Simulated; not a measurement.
**P_O (−1) in a 72-atom cell of SnO2 (P4_2/mnm)**

How does the lattice of SnO2 (P4_2/mnm) respond to P_O at charge −1, and which states lie at the filling edge? The model is a cell of 72 host atoms with 1 O taken out and 1 P put in.

Method: plane-wave PAW DFT, r2SCAN; relaxation and single points of a defect supercell at fixed charge in a uniform background.

**1. Starting point**

The cell holds 72 atoms: 24 Sn, 47 O and 1 P. Its edges and angles: a = 9.516 Å, b = 9.516 Å, c = 9.602 Å, α = 90.0°, β = 90.0°, γ = 90.0°. It derives from SnO2 (space group P4_2/mnm). Nearest the centre at fractional (0.403, 0.597, 0.500): P28 at 0.00 Å, Sn25 at 2.06 Å, Sn62 at 2.07 Å, Sn68 at 2.07 Å, O45 at 2.61 Å, O65 at 2.92 Å, O71 at 2.92 Å, O30 at 2.92 Å. The cell carries charge −1.

Structure file:

```xyz
72
Lattice="9.5155 0.0000 0.0000 0.0000 9.5155 0.0000 0.0000 0.0000 9.6020" Properties=species:S:1:pos:R:3 pbc="T T T"
Sn    2.3789    2.3789    1.6003
Sn    0.0000    0.0000    0.0000
O     0.9233    3.8345    1.6003
O     3.8345    0.9233    1.6003
O     1.4556    1.4556    0.0000
O     3.3022    3.3022    0.0000
Sn    2.3789    2.3789    4.8010
Sn    0.0000    0.0000    3.2007
O     0.9233    3.8345    4.8010
O     3.8345    0.9233    4.8010
O     1.4556    1.4556    3.2007
O     3.3022    3.3022    3.2007
Sn    2.3789    2.3789    8.0017
Sn    0.0000    0.0000    6.4014
O     0.9233    3.8345    8.0017
O     3.8345    0.9233    8.0017
O     1.4556    1.4556    6.4014
O     3.3022    3.3022    6.4014
Sn    2.3789    7.1366    1.6003
Sn    0.0000    4.7578    0.0000
O     0.9233    8.5922    1.6003
O     3.8345    5.6810    1.6003
O     1.4556    6.2134    0.0000
O     3.3022    8.0599    0.0000
Sn    2.3789    7.1366    4.8010
Sn    0.0000    4.7578    3.2007
O     0.9233    8.5922    4.8010
P     3.8345    5.6810    4.8010
O     1.4556    6.2134    3.2007
O     3.3022    8.0599    3.2007
Sn    2.3789    7.1366    8.0017
Sn    0.0000    4.7578    6.4014
O     0.9233    8.5922    8.0017
O     3.8345    5.6810    8.0017
O     1.4556    6.2134    6.4014
O     3.3022    8.0599    6.4014
Sn    7.1366    2.3789    1.6003
Sn    4.7578    0.0000    0.0000
O     5.6810    3.8345    1.6003
O     8.5922    0.9233    1.6003
O     6.2134    1.4556    0.0000
O     8.0599    3.3022    0.0000
Sn    7.1366    2.3789    4.8010
Sn    4.7578    0.0000    3.2007
O     5.6810    3.8345    4.8010
O     8.5922    0.9233    4.8010
O     6.2134    1.4556    3.2007
O     8.0599    3.3022    3.2007
Sn    7.1366    2.3789    8.0017
Sn    4.7578    0.0000    6.4014
O     5.6810    3.8345    8.0017
O     8.5922    0.9233    8.0017
O     6.2134    1.4556    6.4014
O     8.0599    3.3022    6.4014
Sn    7.1366    7.1366    1.6003
Sn    4.7578    4.7578    0.0000
O     5.6810    8.5922    1.6003
O     8.5922    5.6810    1.6003
O     6.2134    6.2134    0.0000
O     8.0599    8.0599    0.0000
Sn    7.1366    7.1366    4.8010
Sn    4.7578    4.7578    3.2007
O     5.6810    8.5922    4.8010
O     8.5922    5.6810    4.8010
O     6.2134    6.2134    3.2007
O     8.0599    8.0599    3.2007
Sn    7.1366    7.1366    8.0017
Sn    4.7578    4.7578    6.4014
O     5.6810    8.5922    8.0017
O     8.5922    5.6810    8.0017
O     6.2134    6.2134    6.4014
O     8.0599    8.0599    6.4014
```

The host's dielectric constants go in as inputs: (4.60, 4.60, 4.91) for the electrons alone, (13.48, 13.48, 10.42) with the ions, from a response run on this crystal (DFPT, PBEsol) at that run's own cell.

The cell's shortest repeat is 9.5 Å.

**2. Relaxing the atoms, r2SCAN**

Random displacements of about 0.05 Å break the site symmetry at the start, so that the relaxation can reach a distorted minimum if there is one. Forces are taken at one point at (¼, ¼, ¼). The cell holds 1 electron more than the neutral one, with a uniform background that keeps it neutral on the whole.

Input file qm1.relax/input.yaml:

```yaml
crystal:
  lattice:
    - [4.75775154, 0.0, 0.0]
    - [0.0, 4.75775154, 0.0]
    - [0.0, 0.0, 3.20068146]
  atoms:
    - { symbol: Sn, position: [0.5, 0.5, 0.5] }
    - { symbol: Sn, position: [0.0, 0.0, 0.0] }
    - { symbol: O, position: [0.19405723, 0.80594277, 0.5] }
    - { symbol: O, position: [0.80594277, 0.19405723, 0.5] }
    - { symbol: O, position: [0.30594277, 0.30594277, 0.0] }
    - { symbol: O, position: [0.69405723, 0.69405723, 0.0] }
  supercell: [2, 2, 3]
  defects: [{ substitution: { at: 27, symbol: P } }]
total_charge: -1
basis:
  ecutwfc: 500
  xc_grid: 2
hamiltonian:
  xc: r2scan
  pseudopotentials: { kind: paw, paw: { folder: soft_1 } }
kpoints:
  mp_grid: { grid: [1, 1, 1], shift: [0.25, 0.25, 0.25] }
scf:
  occupations: { method: fixed }
  max_iter: 60
output:
  forces: true
  charged_corrections: { epsilon: [4.6, 4.6, 4.91], static_epsilon: [13.48, 13.48, 10.42] }
relax:
  f_tol: 0.02
  max_steps: 80
  random_displacement: { amplitude: 0.05, seed: 4368 }
checkpoint:
  write: "../qm1.relax.run"
  compress: false
  write_wavefunctions: true
  write_every: 100000
```

Started as:

```console
$ dft run input.yaml --threads 4 --pin off --max-ram 15073MiB --backend cpu --events-out ev --progress --plain --runs-dir out
```

Numbers of over 12 decimals in the logs are rounded to 6 here.

What it wrote:

```text
[... repeated set-up lines and file paths are left out, and long positions are rounded to six places ...]
Engine: dft, x86_64-unknown-linux-gnu
Pseudopotentials: kind: paw
Pseudopotential: Sn, paw, valence charge 14, recommended cutoff 500 eV (meta_gga), soft_1/Sn.paw
Pseudopotential: O, paw, valence charge 6, recommended cutoff 500 eV (meta_gga), soft_1/O.paw
Pseudopotential: P, paw, valence charge 5, recommended cutoff 500 eV (meta_gga), soft_1/P.paw
Functional definition: r2SCAN
  parameter k0 = 0.174
  parameter k1 = 0.065
  parameter a1 = 4.9479
  exchange = r2scan_x(k0 = k0, k1 = k1, a1 = a1)
  correlation = r2scan_c
Crystal: 72 atoms, lattice volume = 869.415 Å³
Basis set: ecut = 500 eV, 22119 PW (Γ), exchange–correlation on 144×144×144 points (8 copies of the dense FFT grid, shifted against one another)
Bands: 384, of which v1, the nominal top of the filled ones, is band 312 counted from 1 (311 counted from 0)
Symmetry: 1 space group operations
k-points: 1
Non-local potential: Sn, projectors of the file, l = 0: 2, l = 1: 2, l = 2: 2, l = 3: 1
Non-local potential: O, projectors of the file, l = 0: 2, l = 1: 2, l = 2: 1
Non-local potential: P, projectors of the file, l = 0: 2, l = 1: 2, l = 2: 1
PAW form: soft (Blöchl's): semilocal exchange-correlation on the pseudo side does not see the compensation charge
PAW frozen core: Sn, regenerated for the run's functional (the file was generated under x = pbe(κ = 0.804, μ = 0.219515), c = pbe(β = 0.066725))
PAW frozen core: O, regenerated for the run's functional (the file was generated under x = pbe(κ = 0.804, μ = 0.219515), c = pbe(β = 0.066725))
PAW frozen core: P, regenerated for the run's functional (the file was generated under x = pbe(κ = 0.804, μ = 0.219515), c = pbe(β = 0.066725))
PAW one-centre angular grid: Sn, 590 points (default); XC on 160 Gauss nodes
PAW one-centre angular grid: O, 302 points (default); XC on 160 Gauss nodes
PAW one-centre angular grid: P, 302 points (default); XC on 160 Gauss nodes
Initial density: superposition of atomic densities (chi_scale 0.1, normalization cell, long waves kept (reshape's long-wave potential 0.45 eV rms))
Initial wavefunctions: pseudopotential atomic-orbital guess
Functional: x = r2scan, c = r2scan; τ floored in thin density (d = 2e-4 eV/Å³)
SCF iter   1: F=—  HF=-172407.431804 eV  |F-HF|=—  |Δ(HF+E_count)|=         —  Δρ=8.08e-2  dr2=5.89e1  dr2_τ=5.95e0  ethr=3.10e-3  ⟨swp⟩=6.0  Hψ=1470  notcnv=0  defer=67
preconditioner: auto → Resta (q_TF=auto, 2.582 Å⁻¹)  ε∞=3.3  [insulator: Δε(μ)=3.012 eV  Ē_g=20.932 eV  n_scr=250 (ndim 8)  ℏωp=31.5 eV  f_vac=0.000  ε∞_Penn≈3.3]
SCF iter   2: F=—  HF=-172400.489491 eV  |F-HF|=—  |Δ(HF+E_count)|=    6.94e0  Δρ=4.05e-2  dr2=1.10e1  dr2_τ=6.80e-1  ethr=3.10e-3  ⟨swp⟩=2.0  Hψ=732  notcnv=0  defer=70
SCF iter   3: F=—  HF=-172401.309462 eV  |F-HF|=—  |Δ(HF+E_count)|=   8.20e-1  Δρ=1.23e-2  dr2=1.18e0  dr2_τ=1.11e-1  ethr=1.76e-3  ⟨swp⟩=2.0  Hψ=623  notcnv=0  defer=68
SCF iter   4: F=—  HF=-172401.348166 eV  |F-HF|=—  |Δ(HF+E_count)|=   3.87e-2  Δρ=4.20e-3  dr2=7.67e-2  dr2_τ=1.09e-2  ethr=1.89e-4  ⟨swp⟩=3.0  Hψ=730  notcnv=0  defer=70
SCF iter   5: F=—  HF=-172401.378142 eV  |F-HF|=—  |Δ(HF+E_count)|=   3.00e-2  Δρ=8.48e-4  dr2=5.91e-3  dr2_τ=5.50e-4  ethr=1.23e-5  ⟨swp⟩=3.0  Hψ=465  notcnv=0  defer=70
SCF iter   6: F=—  HF=-172401.379572 eV  |F-HF|=—  |Δ(HF+E_count)|=   1.43e-3  Δρ=5.70e-4  dr2=2.19e-3  dr2_τ=2.48e-4  ethr=9.47e-7  ⟨swp⟩=3.0  Hψ=617  notcnv=0  defer=70
SCF iter   7: F=—  HF=-172401.379354 eV  |F-HF|=—  |Δ(HF+E_count)|=   2.18e-4  Δρ=2.06e-4  dr2=3.03e-4  dr2_τ=1.20e-5  ethr=3.51e-7  ⟨swp⟩=2.0  Hψ=466  notcnv=0  defer=70
SCF iter   8: F=—  HF=-172401.379340 eV  |F-HF|=—  |Δ(HF+E_count)|=   1.33e-5  Δρ=5.75e-5  dr2=2.95e-5  dr2_τ=1.73e-6  ethr=4.86e-8  ⟨swp⟩=2.0  Hψ=507  notcnv=0  defer=70
SCF iter   9: F=-172401.379336 eV  HF=-172401.379337 eV  |F-HF|=1.23e-7  |Δ(HF+E_count)|=   3.69e-6  Δρ=1.39e-5  dr2=1.19e-6  dr2_τ=1.59e-7  ethr=1.60e-9  ⟨swp⟩=5.0  Hψ=1283  notcnv=0
SCF 1 converged in 9 iterations: F = -172401.379336 eV  dr2 = 1.19e-6
  greatest PAW one-centre occupation: 0.996 electrons in one spin orbital (limit 2), on the Sn atom at site 54 (counted from 0), in its partial waves of l = 2
relax step   1: F+E_penalty+E_count = -172401.37933644 eV  Δ(F+E_penalty+E_count) = +0.000e0 eV  max|allowed force component| = 5.280e0 eV/Å  Δτ_max = 0.0000 Å  (9 SCF iters, dr2 threshold 1.00e-5 eV, accepted)
[... the SCF cycles and remarks between the steps are left out from here to the last step ...]
relax step   2: F+E_penalty+E_count = -172404.82944171 eV  Δ(F+E_penalty+E_count) = -3.450e0 eV  max|allowed force component| = 7.813e-1 eV/Å  Δτ_max = 0.1947 Å  (7 SCF iters, dr2 threshold 1.00e-4 eV, accepted)
relax step   3: F+E_penalty+E_count = -172405.57863664 eV  Δ(F+E_penalty+E_count) = -7.492e-1 eV  max|allowed force component| = 4.854e-1 eV/Å  Δτ_max = 0.2000 Å  (6 SCF iters, dr2 threshold 3.82e-5 eV, accepted)
relax step   4: F+E_penalty+E_count = -172405.78220155 eV  Δ(F+E_penalty+E_count) = -2.036e-1 eV  max|allowed force component| = 3.702e-1 eV/Å  Δτ_max = 0.1963 Å  (6 SCF iters, dr2 threshold 1.47e-5 eV, accepted)
relax step   5: F+E_penalty+E_count = -172405.90888214 eV  Δ(F+E_penalty+E_count) = -1.267e-1 eV  max|allowed force component| = 1.701e-1 eV/Å  Δτ_max = 0.2000 Å  (6 SCF iters, dr2 threshold 5.29e-5 eV, accepted)
relax step   6: F+E_penalty+E_count = -172405.93894076 eV  Δ(F+E_penalty+E_count) = -3.006e-2 eV  max|allowed force component| = 8.030e-2 eV/Å  Δτ_max = 0.0536 Å  (7 SCF iters, dr2 threshold 6.11e-6 eV, accepted)
relax step   7: F+E_penalty+E_count = -172405.93776507 eV  Δ(F+E_penalty+E_count) = +1.176e-3 eV  max|allowed force component| = 1.228e-1 eV/Å  Δτ_max = 0.0226 Å  (6 SCF iters, dr2 threshold 1.36e-6 eV, rejected (line search))
SCF iter   1: F=—  HF=-172405.937487 eV  |F-HF|=—  |Δ(HF+E_count)|=         —  Δρ=8.48e-4  dr2=3.79e-3  dr2_τ=2.90e-2  ethr=5.84e-6  ⟨swp⟩=5.0  Hψ=751  notcnv=0  defer=70
SCF iter   2: F=—  HF=-172405.940044 eV  |F-HF|=—  |Δ(HF+E_count)|=   2.56e-3  Δρ=4.05e-4  dr2=7.56e-4  dr2_τ=5.29e-5  ethr=6.07e-7  ⟨swp⟩=2.0  Hψ=717  notcnv=0  defer=70
SCF iter   3: F=—  HF=-172405.940133 eV  |F-HF|=—  |Δ(HF+E_count)|=   8.88e-5  Δρ=1.35e-4  dr2=1.11e-4  dr2_τ=1.57e-5  ethr=1.21e-7  ⟨swp⟩=2.0  Hψ=628  notcnv=0  defer=70
SCF iter   4: F=—  HF=-172405.940177 eV  |F-HF|=—  |Δ(HF+E_count)|=   4.40e-5  Δρ=6.40e-5  dr2=2.56e-5  dr2_τ=3.29e-6  ethr=1.78e-8  ⟨swp⟩=2.0  Hψ=498  notcnv=0  defer=69
SCF iter   5: F=—  HF=-172405.941246 eV  |F-HF|=—  |Δ(HF+E_count)|=   1.07e-3  Δρ=1.59e-5  dr2=1.95e-6  dr2_τ=2.33e-7  ethr=4.10e-9  ⟨swp⟩=3.0  Hψ=499  notcnv=0  defer=69
SCF iter   6: F=—  HF=-172405.941246 eV  |F-HF|=—  |Δ(HF+E_count)|=   3.07e-7  Δρ=6.58e-6  dr2=2.83e-7  dr2_τ=3.56e-8  ethr=3.12e-10  ⟨swp⟩=3.0  Hψ=661  notcnv=0  defer=69
SCF iter   7: F=-172405.941246 eV  HF=-172405.941246 eV  |F-HF|=5.70e-9  |Δ(HF+E_count)|=   8.53e-8  Δρ=2.96e-6  dr2=5.95e-8  dr2_τ=6.37e-9  ethr=1.60e-11  ⟨swp⟩=5.0  Hψ=1268  notcnv=0
SCF 8 converged in 7 iterations: F = -172405.941246 eV  dr2 = 5.95e-8
relax step   8: F+E_penalty+E_count = -172405.94124648 eV  Δ(F+E_penalty+E_count) = -2.306e-3 eV  max|allowed force component| = 1.676e-2 eV/Å  Δτ_max = 0.0113 Å  (7 SCF iters, accepted)
NSCF: frozen V_eff on 1 k-points
the band table was solved once a step of the walk had ended and its energy, with any forces and stress, was formed, with the checks that follow a solve (1669 applications of the Hamiltonian). They found nothing against the state; [...]
iter 1 solved again at ethr=9.61e-12 eV; its pass at ethr=3.10e-3 eV (dr2=5.99e-8 eV) is discarded
SCF iter   1: F=—  HF=-172405.941246 eV  |F-HF|=—  |Δ(HF+E_count)|=         —  Δρ=2.96e-6  dr2=5.95e-8  dr2_τ=6.37e-9  ethr=9.61e-12  ⟨swp⟩=1.0  Hψ=1067  notcnv=0
SCF iter   2: F=-172405.941247 eV  HF=-172405.941246 eV  |F-HF|=5.50e-9  |Δ(HF+E_count)|=   9.05e-9  Δρ=1.37e-6  dr2=1.28e-8  dr2_τ=1.14e-9  ethr=9.54e-12  ⟨swp⟩=4.0  Hψ=1037  notcnv=0
SCF 9 converged in 2 iterations: F = -172405.941247 eV  dr2 = 1.28e-8
NSCF: frozen V_eff on 1 k-points
the band table was solved once a step of the walk had ended and its energy, with any forces and stress, was formed, with the checks that follow a solve (1205 applications of the Hamiltonian). They found nothing against the state; [...]
SCF converged after 2 iterations
Free energy (F): -172405.941247 eV
Harris-Foulkes:  -172405.941246 eV  (|F-HF|=5.50e-9)
Internal energy: -172405.941247 eV  (E = F + TS)
E sigma→0 (E₀):  -172405.941247 eV
Fermi energy:    10.536368 eV
--- Per-component energies (eV) ---
  E_band       = -1806.255846
  E_kinetic    = 12192.797098
  E_local      = -38169.613240  (includes V_loc(G=0)·N_el)
  E_nonlocal   = 5963.530066
  E_hartree    = 17494.205735
  E_xc         = -6170.523645
  E_vxc        = -6899.436349  (∫ρ·V_xc dr)
  E_paw        = -113924.904839  (= ΣΔE_a)
  E_vpaw       = -10312.524856  (= ΣTr[D̂ρ^β])
  E_aug_tail   = 0.014865  (compensation charges beyond the density's cutoff)
  E_vtau       = 430.565340  (kinetic-family band-sum trace: ∫τ·v_τ [+ j·A + Jᵃ·Aᵃ] dr)
  E_ewald      = -49807.502920
  E_core_change = 16.055634  (= ΣΔE_core)
  E_smearing   = -0.000000  (= −TS)
  E_closure    = -0.000000  (closes the sum)
  E_deformation_potential = -17.824677  (in the stress; not in F)
  Σ components = -172405.941247   (vs F -172405.941247, Δ=0.00e0)
--- Forces (eV/Å), atoms counted from 1 ---
  atom   1  Sn     0.00153555     0.00275862     0.00271510
  atom   2  Sn     0.00129376     0.00300828    -0.00018933
  [... 22 atoms left out ...]
  atom  25  Sn    -0.01195531     0.01680141    -0.00081545
  [... 2 atoms left out ...]
  atom  28  P     -0.00037424     0.00494680     0.00154531
  atom  29  O      0.00349210    -0.00259163     0.01013112
  [... 5 atoms left out ...]
  atom  35  O      0.00320364    -0.00348167    -0.01121681
  atom  36  O     -0.00554139    -0.00443466     0.00049154
  [... 8 atoms left out ...]
  atom  45  O     -0.00422597     0.00417807    -0.00066857
  [... 16 atoms left out ...]
  atom  62  Sn     0.01485107    -0.00729308    -0.01264815
  [... 2 atoms left out ...]
  atom  65  O     -0.00894386    -0.01419982    -0.00090885
  [... 2 atoms left out ...]
  atom  68  Sn     0.01323395    -0.00524050     0.01030871
  [... 2 atoms left out ...]
  atom  71  O     -0.00323268    -0.01076794     0.00546986
  [... 1 atom left out ...]
  max |Σ_I F_I| component: 1.10e-3 eV/Å
--- Charged-cell corrections in eV (Makov–Payne, q = -1.000 e, ε = [13.480, 13.480, 10.420]) ---
  F (periodic)     = -172405.941247  (uncorrected; the corrections below are reported, never added to it)
  E_corr1          = +0.171879  (monopole, q²α_M/2ε̄L, of the cell on which ε is isotropic)
  F Makov-Payne    = -172405.769367  (F + E_corr1; no measured alignment; for a localised charge, not one spread in a band: unchecked)
  no potential alignment in this run, which stands beside a crystal: run the host's input off dft write-host-input, and read the two finished runs by dft place-levels (neither reads a slab, a wire or a sheet, whose cell leaves a vacuum)
--- Band table (eV) ---
  k-point 0: bands = ["-12.6852", "-12.5991", "-12.5396", "-12.5110", [... 376 left out ...] "20.8889", "20.9306", "21.0040", "21.0737"]
--- Relaxed structure (8 steps of the walk, 7 accepted, 0 SCFs on fresh bases) ---
  F+E_penalty+E_count = -172405.94124648 eV   max|allowed force component| = 1.676e-2 eV/Å
  atoms:
    - { symbol: Sn, position: [0.250303, 0.247513, 0.165904] }
    - { symbol: Sn, position: [0.000226, -0.000640, -0.000248] }
    [... 22 atoms left out ...]
    - { symbol: Sn, position: [0.226719, 0.759137, 0.499825] }
    [... 2 atoms left out ...]
    - { symbol: P, position: [0.447180, 0.655283, 0.499740] }
    - { symbol: O, position: [0.144903, 0.656501, 0.327835] }
    [... 5 atoms left out ...]
    - { symbol: O, position: [0.144607, 0.656726, 0.671821] }
    - { symbol: O, position: [0.331011, 0.866363, 0.673770] }
    [... 8 atoms left out ...]
    - { symbol: O, position: [0.598463, 0.388086, 0.499828] }
    [... 16 atoms left out ...]
    - { symbol: Sn, position: [0.505423, 0.489646, 0.327401] }
    [... 2 atoms left out ...]
    - { symbol: O, position: [0.680114, 0.634156, 0.323773] }
    [... 2 atoms left out ...]
    - { symbol: Sn, position: [0.504760, 0.489545, 0.672124] }
    [... 2 atoms left out ...]
    - { symbol: O, position: [0.679000, 0.634918, 0.675543] }
    [... 1 atom left out ...]
```

It took 2.5 min on 4 threads of Intel Xeon Platinum 8559C (Emerald Rapids), shared host; peak memory 2.8 GiB; 9.2 min of CPU time.

Relaxation path:

```tsv
step	energy less that of the first step (eV)	largest force component (eV/Å)
1	0.0000	5.2799
2	-3.4501	0.7813
3	-4.1993	0.4854
4	-4.4029	0.3702
5	-4.5295	0.1701
6	-4.5596	0.0803
7	-4.5584	0.1228
8	-4.5619	0.0168
```

Relaxation step 7 was tried and not accepted.

The atoms that moved most (Å, from the sites as typed, ahead of the random displacement, the mean shift of all atoms taken out):

```tsv
atom	dx	dy	dz	length
P28	0.417	0.553	0.000	0.692
O65	0.254	-0.181	-0.089	0.324
O71	0.244	-0.173	0.088	0.312
O30	-0.161	0.186	-0.070	0.256
O36	-0.156	0.182	0.071	0.250
Sn25	-0.226	0.085	0.001	0.241
O45	0.010	-0.143	0.001	0.144
O63	0.080	0.112	0.000	0.137
```

The largest force component ends at 0.0168 eV/Å, within the tolerance of 0.02 eV/Å. The energy fell by 4.56 eV, counted from the randomly displaced start.

Neighbours of P28 at the end:

```tsv
atom	distance (Å)
Sn25	2.319
Sn68	2.351
Sn62	2.352
O71	2.784
O65	2.794
O36	2.837
O30	2.841
O63	2.895
O45	2.922
Sn61	2.949
```

(Continued in part 2 of 2.)

[Logs are printed without paths, hosts, clocks, repeated set-up lines and the standing remarks that a program may print on its own settings, such as how far it seeks lower states.]

[Hosts, paths, dates, database ids (printed as entryN), source tags and the programs' standing remarks are cut or masked in the printed files.]

[A defect's name tells the site on which it was built; relaxed atoms can leave that site.]

[For some hosts the program warned that the k-mesh of the response run may be too coarse for force constants and the static dielectric constant; such warnings are not shown here.]
